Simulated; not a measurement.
## InAs (F-43m) under uniaxial strain along [110]

Wanted: the shifts of the zone-centre modes of InAs (F-43m) with strain.

Method: DFT PBEsol, scalar-relativistic, plane waves, PAW; PAW set soft_1.

The database entry behind the starting cell differs from later determinations by our own check (about 0.4 % short), so it need not match the best structure at ambient conditions.

## 1. The structure

Symmetry: F-43m, No. 216, cubic system. Conventional cell: a = 6.036 Å, b = 6.036 Å, c = 6.036 Å, α = 90.00°, β = 90.00°, γ = 90.00°. Nearest to As lie 4 In at 2.61 Å. In has 4 As at 2.61 Å nearest. Farther neighbours are not listed.

As a file:

```cif
data_structure
_symmetry_space_group_name_H-M 'P 1'
_symmetry_Int_Tables_number 1
_cell_length_a 4.2681
_cell_length_b 4.2681
_cell_length_c 4.2681
_cell_angle_alpha 60.000
_cell_angle_beta 60.000
_cell_angle_gamma 60.000
_cell_volume 54.98
loop_
_atom_site_label
_atom_site_type_symbol
_atom_site_fract_x
_atom_site_fract_y
_atom_site_fract_z
_atom_site_occupancy
As1 As 0.75000 0.75000 0.75000 1
In2 In 0.00000 0.00000 0.00000 1
```

## 2. Bringing the structure to rest

The cell and atoms are relaxed, since residual forces and stress would shift the frequencies.

Contents of input.yaml:

```yaml
crystal:
  lattice:
    - [0.0, 3.018, 3.018]
    - [3.018, 0.0, 3.018]
    - [3.018, 3.018, 0.0]
  atoms:
    - { symbol: As, position: [0.75, 0.75, 0.75] }
    - { symbol: In, position: [0.0, 0.0, 0.0] }
kpoints:
  mp_grid: { grid: [12, 12, 12] }
hamiltonian:
  xc: pbesol
  pseudopotentials: { kind: paw, paw: { folder: soft_1 }, xc_functional: pbe }
scf:
  occupations: { method: gaussian, width: 0.1 }
output:
  forces: true
  stress: true
  eigenvalues: true
  write_density: true
  write_potential: true
  elf: true
  volumetric_format: npy
relax:
  adjacent_minimum: "off"
  f_tol: 0.005
  max_steps: 80
  cell: { stress_tol: 0.05 }
```

On the command line:

```
$ dft run input.yaml --threads 4 --pin off --max-ram 10240MiB --backend cpu --events-out ev --progress --plain --runs-dir out
```

Numbers of over 12 decimals in the logs are rounded to 6 here.

Log:

```text
Engine: dft, aarch64-unknown-linux-gnu
Pseudopotentials: kind: paw
Pseudopotential: As, paw, valence charge 15, recommended cutoff 420 eV (normal), soft_1/As.paw
Pseudopotential: In, paw, valence charge 13, recommended cutoff 420 eV (normal), soft_1/In.paw
Functional definition: PBEsol
  exchange = pbesol_x
  correlation = pbesol_c
Crystal: 2 atoms, lattice volume = 54.978 Å³
Basis set: ecut = 420 eV, 1067 PW (Γ), exchange–correlation on 60×60×60 points (8 copies of the dense FFT grid, shifted against one another)
Bands: 18, of which v1, the nominal top of the filled ones, is band 14 counted from 1 (13 counted from 0)
Symmetry: 24 space group operations
Space group: F-43m (ITA 216), of the structure as read, at distance tolerance 3.8e-5 Å
k-points: 72 of 1728 (time reversal used)
Non-local potential: As, projectors of the file, l = 0: 2, l = 1: 2, l = 2: 3, l = 3: 1
Non-local potential: In, projectors of the file, l = 0: 2, l = 1: 2, l = 2: 2, l = 3: 1
PAW form: soft (Blöchl's): semilocal exchange-correlation on the pseudo side does not see the compensation charge
PAW frozen core: As, regenerated for the run's functional, and the local potential with it (the file was generated under x = pbe(κ = 0.804, μ = 0.219515), c = pbe(β = 0.066725))
PAW frozen core: In, regenerated for the run's functional, and the local potential with it (the file was generated under x = pbe(κ = 0.804, μ = 0.219515), c = pbe(β = 0.066725))
PAW one-centre angular grid: As, 590 points (default); XC on 64 Gauss nodes
PAW one-centre angular grid: In, 590 points (default); XC on 64 Gauss nodes
Initial density: superposition of atomic densities (chi_scale 0.1, normalization cell, long waves kept (reshape's long-wave potential 0.00 eV rms))
Initial wavefunctions: pseudopotential atomic-orbital guess
Functional: x = pbesol(κ = 0.804, μ = 0.123457), c = pbesol(β = 0.046)
SCF iter   1: F=—  HF=-10338.982068 eV  |F-HF|=—  |Δ(HF+E_count)|=         —  Δρ=2.89e-2  dr2=3.68e-1  ethr=3.10e-3  ⟨swp⟩=6.0  Hψ=6471  notcnv=0
preconditioner: auto → none  [insulator: Δε(μ)=0.853 eV  Ē_g=14.704 eV  σ=0.100 eV  W_gap=0.80  n_scr=14 (ndim 8)  ℏωp=21.2 eV  f_vac=0.007  D(μ)=0.03/eV (n_scr^D=0)  ε∞_Penn≈3.1]
SCF iter   2: F=—  HF=-10338.903289 eV  |F-HF|=—  |Δ(HF+E_count)|=   7.88e-2  Δρ=1.32e-2  dr2=6.73e-2  ethr=1.32e-3  ⟨swp⟩=2.0  Hψ=2158  notcnv=0
SCF iter   3: F=—  HF=-10338.892022 eV  |F-HF|=—  |Δ(HF+E_count)|=   1.13e-2  Δρ=2.02e-3  dr2=5.13e-3  ethr=2.41e-4  ⟨swp⟩=3.0  Hψ=2236  notcnv=0
SCF iter   4: F=—  HF=-10338.890143 eV  |F-HF|=—  |Δ(HF+E_count)|=   1.88e-3  Δρ=6.23e-4  dr2=1.03e-4  ethr=1.83e-5  ⟨swp⟩=2.0  Hψ=2305  notcnv=0
SCF iter   5: F=—  HF=-10338.890170 eV  |F-HF|=—  |Δ(HF+E_count)|=   2.70e-5  Δρ=1.90e-4  dr2=7.12e-6  ethr=3.68e-7  ⟨swp⟩=3.0  Hψ=2305  notcnv=0
SCF iter   6: F=—  HF=-10338.890178 eV  |F-HF|=—  |Δ(HF+E_count)|=   7.37e-6  Δρ=1.44e-5  dr2=8.74e-8  ethr=3.57e-10  ⟨swp⟩=8.3  Hψ=9647  notcnv=0
SCF iter   7: F=-10338.890178 eV  HF=-10338.890178 eV  |F-HF|=1.30e-8  |Δ(HF+E_count)|=   7.63e-9  Δρ=4.70e-6  dr2=1.04e-8  ethr=3.12e-10  ⟨swp⟩=6.0  Hψ=7832  notcnv=0
SCF 1 converged in 7 iterations: F = -10338.890178 eV  dr2 = 1.04e-8
  greatest PAW one-centre occupation: 0.999 electrons in one spin orbital (limit 2), on the As atom at site 0 (counted from 0), in its partial waves of l = 2
relax step   1: F+E_penalty+E_count = -10338.89017784 eV  Δ(F+E_penalty+E_count) = +0.000e0 eV  max|allowed force component| = 1.064e-16 eV/Å  Δτ_max = 0.0000 Å  P = +1.506 GPa  Ω = 54.978 Å³  (7 SCF iters, dr2 threshold 1.00e-7 eV, accepted)
Crystal: 2 atoms, lattice volume = 56.868 Å³
Basis set: ecut = 420 eV, 1139 PW (Γ), exchange–correlation on 60×60×60 points (8 copies of the dense FFT grid, shifted against one another)
Initial density: handed on by an earlier stage of this run
Initial wavefunctions: those handed on with the density
iter 1 solved again at ethr=3.62e-6 eV; its pass at ethr=3.10e-3 eV (dr2=1.01e-3 eV) is discarded
SCF iter   1: F=—  HF=-10338.895828 eV  |F-HF|=—  |Δ(HF+E_count)|=         —  Δρ=1.13e-3  dr2=9.90e-4  ethr=3.62e-6  ⟨swp⟩=2.0  Hψ=8453  notcnv=0
preconditioner: auto → none  [insulator: Δε(μ)=0.685 eV  Ē_g=14.525 eV  σ=0.100 eV  W_gap=0.81  n_scr=14 (ndim 8)  ℏωp=20.9 eV  f_vac=0.104  D(μ)=0.03/eV (n_scr^D=0)  ε∞_Penn≈3.1]
SCF iter   2: F=—  HF=-10338.895719 eV  |F-HF|=—  |Δ(HF+E_count)|=   1.09e-4  Δρ=4.99e-4  dr2=1.31e-4  ethr=3.54e-6  ⟨swp⟩=2.0  Hψ=1549  notcnv=0
SCF iter   3: F=—  HF=-10338.895735 eV  |F-HF|=—  |Δ(HF+E_count)|=   1.57e-5  Δρ=1.61e-4  dr2=2.12e-5  ethr=4.67e-7  ⟨swp⟩=2.0  Hψ=2304  notcnv=0
SCF iter   4: F=—  HF=-10338.895735 eV  |F-HF|=—  |Δ(HF+E_count)|=   2.53e-7  Δρ=3.55e-5  dr2=4.43e-7  ethr=7.57e-8  ⟨swp⟩=2.0  Hψ=2305  notcnv=0
SCF iter   5: F=-10338.895735 eV  HF=-10338.895735 eV  |F-HF|=2.71e-8  |Δ(HF+E_count)|=   4.80e-7  Δρ=8.85e-6  dr2=2.52e-8  ethr=7.14e-10  ⟨swp⟩=9.6  Hψ=9369  notcnv=0
SCF 2 converged in 5 iterations: F = -10338.895735 eV  dr2 = 2.52e-8
relax step   2: F+E_penalty+E_count = -10338.89573544 eV  Δ(F+E_penalty+E_count) = -5.558e-3 eV  max|allowed force component| = 1.417e-17 eV/Å  Δτ_max = 0.0000 Å  P = -0.458 GPa  Ω = 56.868 Å³  energy of the carried Pulay correction = -2.512e-4 eV  (5 SCF iters, dr2 threshold 2.00e-7 eV, accepted)
Crystal: 2 atoms, lattice volume = 56.416 Å³
iter 1 solved again at ethr=2.30e-7 eV; its pass at ethr=3.10e-3 eV (dr2=6.43e-5 eV) is discarded
SCF iter   1: F=—  HF=-10338.896484 eV  |F-HF|=—  |Δ(HF+E_count)|=         —  Δρ=2.64e-4  dr2=5.28e-5  ethr=2.30e-7  ⟨swp⟩=2.0  Hψ=7553  notcnv=0
preconditioner: auto → none  [insulator: Δε(μ)=0.712 eV  Ē_g=14.556 eV  σ=0.100 eV  W_gap=0.80  n_scr=14 (ndim 8)  ℏωp=21.0 eV  f_vac=0.091  D(μ)=0.03/eV (n_scr^D=0)  ε∞_Penn≈3.1]
SCF iter   2: F=—  HF=-10338.896476 eV  |F-HF|=—  |Δ(HF+E_count)|=   7.53e-6  Δρ=1.16e-4  dr2=6.94e-6  ethr=1.89e-7  ⟨swp⟩=2.0  Hψ=1542  notcnv=0
SCF iter   3: F=—  HF=-10338.896477 eV  |F-HF|=—  |Δ(HF+E_count)|=   5.29e-7  Δρ=3.71e-5  dr2=1.12e-6  ethr=2.48e-8  ⟨swp⟩=2.0  Hψ=2304  notcnv=0
SCF iter   4: F=-10338.896477 eV  HF=-10338.896477 eV  |F-HF|=2.07e-8  |Δ(HF+E_count)|=   1.04e-7  Δρ=8.29e-6  dr2=2.28e-8  ethr=7.14e-10  ⟨swp⟩=10.1  Hψ=11218  notcnv=0
SCF 3 converged in 4 iterations: F = -10338.896477 eV  dr2 = 2.28e-8
relax step   3: F+E_penalty+E_count = -10338.89647665 eV  Δ(F+E_penalty+E_count) = -7.412e-4 eV  max|allowed force component| = 2.353e-17 eV/Å  Δτ_max = 0.0000 Å  P = -0.022 GPa  Ω = 56.416 Å³  energy of the carried Pulay correction = -1.918e-4 eV  (4 SCF iters, dr2 threshold 2.00e-7 eV, accepted)
Initial wavefunctions: pseudopotential atomic-orbital guess (no wavefunctions were taken with the density)
iter 1 solved again at ethr=6.61e-8 eV; its pass at ethr=3.10e-3 eV (dr2=1.85e-5 eV) is discarded
SCF iter   1: F=—  HF=-10338.896660 eV  |F-HF|=—  |Δ(HF+E_count)|=         —  Δρ=6.03e-5  dr2=1.20e-7  ethr=6.61e-8  ⟨swp⟩=3.0  Hψ=10026  notcnv=0
preconditioner: auto → none  [insulator: Δε(μ)=0.711 eV  Ē_g=14.557 eV  σ=0.100 eV  W_gap=0.80  n_scr=14 (ndim 8)  ℏωp=21.0 eV  f_vac=0.092  D(μ)=0.03/eV (n_scr^D=0)  ε∞_Penn≈3.1]
SCF iter   2: F=—  HF=-10338.896673 eV  |F-HF|=—  |Δ(HF+E_count)|=   1.38e-5  Δρ=3.02e-5  dr2=3.41e-8  ethr=4.30e-10  ⟨swp⟩=2.0  Hψ=2238  notcnv=0
SCF iter   3: F=—  HF=-10338.896678 eV  |F-HF|=—  |Δ(HF+E_count)|=   4.56e-6  Δρ=4.80e-6  dr2=1.40e-9  ethr=1.22e-10  ⟨swp⟩=2.0  Hψ=1585  notcnv=0
SCF iter   4: F=—  HF=-10338.896678 eV  |F-HF|=—  |Δ(HF+E_count)|=   1.09e-7  Δρ=3.70e-7  dr2=4.44e-11  ethr=5.01e-12  ⟨swp⟩=2.0  Hψ=2305  notcnv=0
SCF iter   5: F=-10338.896678 eV  HF=-10338.896678 eV  |F-HF|=3.64e-12  |Δ(HF+E_count)|=  1.78e-10  Δρ=1.56e-7  dr2=1.10e-11  ethr=1.00e-12  ⟨swp⟩=6.0  Hψ=5633  notcnv=0
SCF 4 converged in 5 iterations: F = -10338.896678 eV  dr2 = 1.10e-11
relax step   4: F+E_penalty+E_count = -10338.89667806 eV  Δ(F+E_penalty+E_count) = -2.014e-4 eV  max|allowed force component| = 3.267e-17 eV/Å  Δτ_max = 0.0000 Å  P = -0.021 GPa  Ω = 56.416 Å³  stress off target by 2.06e-2 GPa  SCF on the basis re-selected at this cell (its energy is not comparable with the rows above)  (5 SCF iters)
basis re-selected at this cell: Δ(F+E_penalty+E_count) = -2.014e-4 eV, ΔP = +0.001 GPa vs the last step (what re-selecting the basis moved, of the pressure what is left beyond the Pulay correction that the steps carried, after the strain that the cell walked since its last selection, with what the two solves' SCF thresholds leave and, on support functions, any second-order correction that the steps lacked; it is no m [...]
SCF converged after 5 iterations
Free energy (F): -10338.896678 eV
Harris-Foulkes:  -10338.896678 eV  (|F-HF|=3.64e-12)
Internal energy: -10338.896525 eV  (E = F + TS)
E sigma→0 (E₀):  -10338.896601 eV
Entropy (-TS):   -0.000153 eV (-0.077 meV/atom)
Fermi energy:    7.330912 eV
--- Per-component energies (eV) ---
  E_band       = -326.964443
  E_kinetic    = 316.588757
  E_local      = -3506.445059  (includes V_loc(G=0)·N_el)
  E_nonlocal   = -63.451480
  E_hartree    = 1740.260956
  E_xc         = -211.376974
  E_vxc        = -163.006560  (∫ρ·V_xc dr)
  E_paw        = -6109.537308  (= ΣΔE_a)
  E_vpaw       = -391.172179  (= ΣTr[D̂ρ^β])
  E_aug_tail   = 0.000146  (compensation charges beyond the density's cutoff)
  E_ewald      = -2506.137896
  E_core_change = 1.202334  (= ΣΔE_core)
  E_smearing   = -0.000153  (= −TS)
  E_closure    = -0.000000  (closes the sum)
  Σ components = -10338.896678   (vs F -10338.896678, Δ=0.00e0)
--- Forces (eV/Å), atoms counted from 1 ---
  atom   1  As    -0.00000000     0.00000000     0.00000000
  atom   2  In     0.00000000    -0.00000000     0.00000000
  max |Σ_I F_I| component: 6.42e-17 eV/Å
--- Stress (GPa, compression-positive) ---
       -0.020584       0.000000      -0.000000
        0.000000      -0.020584      -0.000000
        0.000000      -0.000000      -0.020584
  P = ⅓ Tr σ = -0.0206 GPa (-0.206 kbar)
--- Band table (eV; the first three rows and the last of 72) ---
  k-point 0: bands = [... 10 lower, -4.4917, 6.8797, 7.2703, 7.2703, 7.2703, 11.1292, 11.1292, 11.1292]
  k-point 1: bands = [... 10 lower, -4.4212, 5.9264, 7.1811, 7.1811, 7.9810, 11.1431, 11.2616, 11.2616]
  k-point 2: bands = [... 10 lower, -4.2177, 4.7308, 6.9644, 6.9644, 8.3953, 11.4818, 11.5647, 11.5647]
  k-point 71: bands = [... 10 lower, -2.5038, 1.6237, 4.3733, 4.4569, 11.3649, 11.4769, 12.1443, 13.2472]
--- Relaxed structure (3 steps of the walk, 3 accepted, 1 SCFs on fresh bases) ---
  F+E_penalty+E_count = -10338.89667806 eV   max|allowed force component| = 3.267e-17 eV/Å   (the final SCF, on the basis selected at the relaxed cell)
  cell:  # Å, volume = 56.4158 Å³
    - [0, 3.044086, 3.044086]
    - [3.044086, 0, 3.044086]
    - [3.044086, 3.044086, 0]
  atoms:
    - { symbol: As, position: [0.750000, 0.750000, 0.750000] }
    - { symbol: In, position: [0, 0, 0] }
```

The job ended after 8.4 s (4 threads of Arm Neoverse V1, shared host; peak memory 0.43 GiB; 31 s of CPU time).

Relaxation path:

```tsv
step	energy less that of the first step (eV)	largest force component (eV/Å)	pressure (GPa)	volume (Å³)
1	0.0000	0.0000	1.51	54.98
2	-0.0056	0.0000	-0.46	56.87
3	-0.0063	0.0000	-0.02	56.42
4*	-0.0065	0.0000	-0.02	56.42
```

Relaxation steps marked * repeat the geometry before them on a plane-wave basis chosen anew for their cell, so energy and pressure can jump there.

The run keeps the 24 symmetry operations that it works with, so distortions that break them were not tested.

```tsv
conventional cell, symmetrised	before	after	change
a (Å)	6.036	6.088	+0.9 %
b (Å)	6.036	6.088	+0.9 %
c (Å)	6.036	6.088	+0.9 %
volume (Å³/atom)	27.49	28.21	+2.6 %
```

Final coordinates:

```xyz
2
Lattice="0.0000 3.0441 3.0441 3.0441 0.0000 3.0441 3.0441 3.0441 0.0000" Properties=species:S:1:pos:R:3 pbc="T T T"
As    4.5661    4.5661    4.5661
In    0.0000    0.0000    0.0000
```

Numbers from this step:

```yaml
pressure: -0.02058 GPa
volume_per_atom: 28.21 Å³
gap_on_the_k_mesh: 0 eV
```

ELF in the ac plane of a cell with a along [110], b along [-110] and c along [001] of the cube at fractional y = 0.000, with atoms of As and In within 0.2 Å of it. It is the smooth field of the valence electrons, not physical close to the nuclei.

Values, 9 rows by 16 columns, each cell a mean:
```
0.09 0.23 0.23 0.19 0.18 0.22 0.24 0.13 0.09 0.23 0.23 0.19 0.18 0.22 0.24 0.13
0.23 0.22 0.14 0.04 0.03 0.10 0.20 0.23 0.23 0.22 0.14 0.04 0.03 0.10 0.20 0.23
0.13 0.09 0.04 0.02 0.02 0.03 0.08 0.13 0.13 0.09 0.04 0.02 0.02 0.03 0.08 0.13
0.03 0.02 0.04 0.09 0.10 0.05 0.03 0.03 0.03 0.02 0.04 0.09 0.10 0.05 0.03 0.03
0.02 0.07 0.26 0.46 0.49 0.34 0.12 0.02 0.02 0.07 0.26 0.46 0.49 0.34 0.12 0.02
0.06 0.29 0.56 0.58 0.56 0.59 0.40 0.10 0.06 0.29 0.56 0.58 0.56 0.59 0.40 0.10
0.21 0.51 0.64 0.25 0.15 0.56 0.60 0.27 0.21 0.51 0.64 0.25 0.15 0.56 0.60 0.27
0.22 0.36 0.68 0.54 0.47 0.69 0.47 0.24 0.22 0.36 0.68 0.54 0.47 0.69 0.47 0.24
0.04 0.20 0.40 0.59 0.59 0.49 0.24 0.08 0.04 0.20 0.40 0.59 0.59 0.49 0.24 0.08
```
Columns run along a (8.6 Å), rows up along c (6.1 Å), edges of the conventional cell, whose origin can differ from the input's. Atoms in or near the plane, at fractional coordinates: As at (0.75, 0.25), As at (0.25, 0.25), In at (0.50, 0.00), In at (0.00, 0.00).

Electrostatic potential energy in the ac plane of a cell with a along [110], b along [-110] and c along [001] of the cube at fractional y = 0.000, with atoms of As and In within 0.2 Å of it. With pseudopotentials it is smooth inside the atoms' cores, unlike the true potential.

Ten even steps from '_' (-30 eV) to '@' (12 eV), each cell a mean:
```
____--##@@@@@@@@%%++..______--##@@@@@@@@%%++..__
..::**%%@@@@@@@@@@##==....::**%%@@@@@@@@@@##==..
**##%%@@@@@@@@@@@@%%##****##%%@@@@@@@@@@@@%%##**
%%@@@@@@@@@@@@@@@@@@@@@@%%@@@@@@@@@@@@@@@@@@@@@@
@@@@@@@@@@@@@@@@@@@@@@@@@@@@@@@@@@@@@@@@@@@@@@@@
@@@@@@@@@@@@@@@@@@@@@@@@@@@@@@@@@@@@@@@@@@@@@@@@
@@@@@@@@@@@@@@@@@@@@@@@@@@@@@@@@@@@@@@@@@@@@@@@@
@@@@@@@@@@@@@@@@@@@@@@@@@@@@@@@@@@@@@@@@@@@@@@@@
@@@@@@@@@@%%%%@@@@@@@@@@@@@@@@@@@@%%%%@@@@@@@@@@
@@@@@@@@##++++**%%@@@@@@@@@@@@@@##++++**%%@@@@@@
@@@@@@##++##%%++**%%@@@@@@@@@@##++##%%++**%%@@@@
@@@@@@****@@@@%%++%%@@@@@@@@@@****@@@@%%++%%@@@@
%%%%%%**++@@@@##++%%%%%%%%%%%%**++@@@@##++%%%%%%
--++####++++**++**%%**==--++####++++**++**%%**==
__..==%%%%######%%**::____..==%%%%######%%**::__
____::##@@@@@@@@%%++________::##@@@@@@@@%%++____
```
Columns run along a (8.6 Å; values clipped at the 3rd and 97th percentile), rows up along c (6.1 Å), edges of the conventional cell, whose origin can differ from the input's. Atoms in or near the plane, at fractional coordinates: As at (0.75, 0.25), As at (0.25, 0.25), In at (0.50, 0.00), In at (0.00, 0.00).

Valence density in the ac plane of a cell with a along [110], b along [-110] and c along [001] of the cube at fractional y = 0.000, with atoms of As and In within 0.2 Å of it. It is the smooth field of the valence electrons, not physical close to the nuclei.

Values in e/Å³, 9 rows by 16 columns, each cell a mean:
```
 5  1  0  0  0  0  1  4  5  1  0  0  0  0  1  4
 0  0  0  0  0  0  0  0  0  0  0  0  0  0  0  0
 0  0  0  0  0  0  0  0  0  0  0  0  0  0  0  0
 0  0  0  0  0  0  0  0  0  0  0  0  0  0  0  0
 0  0  0  0  0  0  0  0  0  0  0  0  0  0  0  0
 0  0  0  1  1  0  0  0  0  0  0  1  1  0  0  0
 0  0  1 14 23  2  0  0  0  0  1 14 23  2  0  0
 1  0  1  3  4  1  0  1  1  0  1  3  4  1  0  1
 7  2  0  0  0  0  1  5  7  2  0  0  0  0  1  5
```
Columns run along a (8.6 Å), rows up along c (6.1 Å), edges of the conventional cell, whose origin can differ from the input's. Atoms in or near the plane, at fractional coordinates: As at (0.75, 0.25), As at (0.25, 0.25), In at (0.50, 0.00), In at (0.00, 0.00).

In this step the volume went from 27.49 to 28.21 Å³/atom.

## 3. Tight relaxation

At this level the gap closes at Γ, and partly filled states there would soften the modes. So, after a tight relaxation on a Γ-centred mesh that is not shown, the volume is relaxed again on 12×12×12 points shifted off Γ, the mesh of all runs that follow.

Contents of input.yaml:

```yaml
crystal:
  lattice:
    - [0.0, 3.0435680955, 3.0435680955]
    - [3.0435680955, 0.0, 3.0435680955]
    - [3.0435680955, 3.0435680955, 0.0]
  atoms:
    - { symbol: As, position: [0.75, 0.75, 0.75] }
    - { symbol: In, position: [0.0, 0.0, 0.0] }
kpoints:
  mp_grid: { grid: [12, 12, 12], shift: [0.5, 0.5, 0.5] }
hamiltonian:
  xc: pbesol
  pseudopotentials: { kind: paw, paw: { folder: soft_1 }, xc_functional: pbe }
scf:
  occupations: { method: gaussian, width: 0.015 }
output:
  forces: true
  stress: true
  eigenvalues: true
relax:
  adjacent_minimum: "off"
  f_tol: 0.001
  max_steps: 60
  cell: { stress_tol: 0.01, fix: [shape] }
```

Log:

```text
[...]
k-point 181: bands = [... 10 lower, -3.0310, 1.6092, 5.7732, 6.2316, 8.6463, 11.6824, 12.0921, 14.1667]
--- Relaxed structure (2 steps of the walk, 2 accepted, 1 SCFs on fresh bases) ---
[...]
cell:  # Å, volume = 56.3924 Å³
    - [0, 3.043666, 3.043666]
    - [3.043666, 0, 3.043666]
    - [3.043666, 3.043666, 0]
  atoms:
    - { symbol: As, position: [0.749980, 0.749980, 0.749980] }
    - { symbol: In, position: [2.045892522081941e-5, 2.0458925220819416e-5, 2.0458925220819412e-5] }
[key lines of the parts left out:]
SCF converged after 6 iterations
Free energy (F): -10338.896946 eV
Fermi energy:    7.428747 eV
P = ⅓ Tr σ = -0.0015 GPa (-0.015 kbar)
```

The job ended after 15 s (4 threads; peak memory 0.53 GiB; 58 s of CPU time).

Little changed from the start: no atom moved by 0.005 Å and no cell edge by 0.1 %.

Numbers from this step:

```
pressure          : -0.001457 GPa
gap on the k-mesh : 0.3532 eV
volume per atom   : 28.20 Å³
```

The largest force component left is 0.60 meV/Å and the pressure is -0.001 GPa, within the tolerances set. The cell now holds 28.20 Å³/atom.

(Continued in part 2 of 2.)

[Logs are printed without paths, hosts, clocks, repeated set-up lines and the standing remarks that a program may print on its own settings, such as how far it seeks lower states.]

[Hosts, paths, dates, database ids (printed as entryN), source tags and the programs' standing remarks are cut or masked in the printed files.]
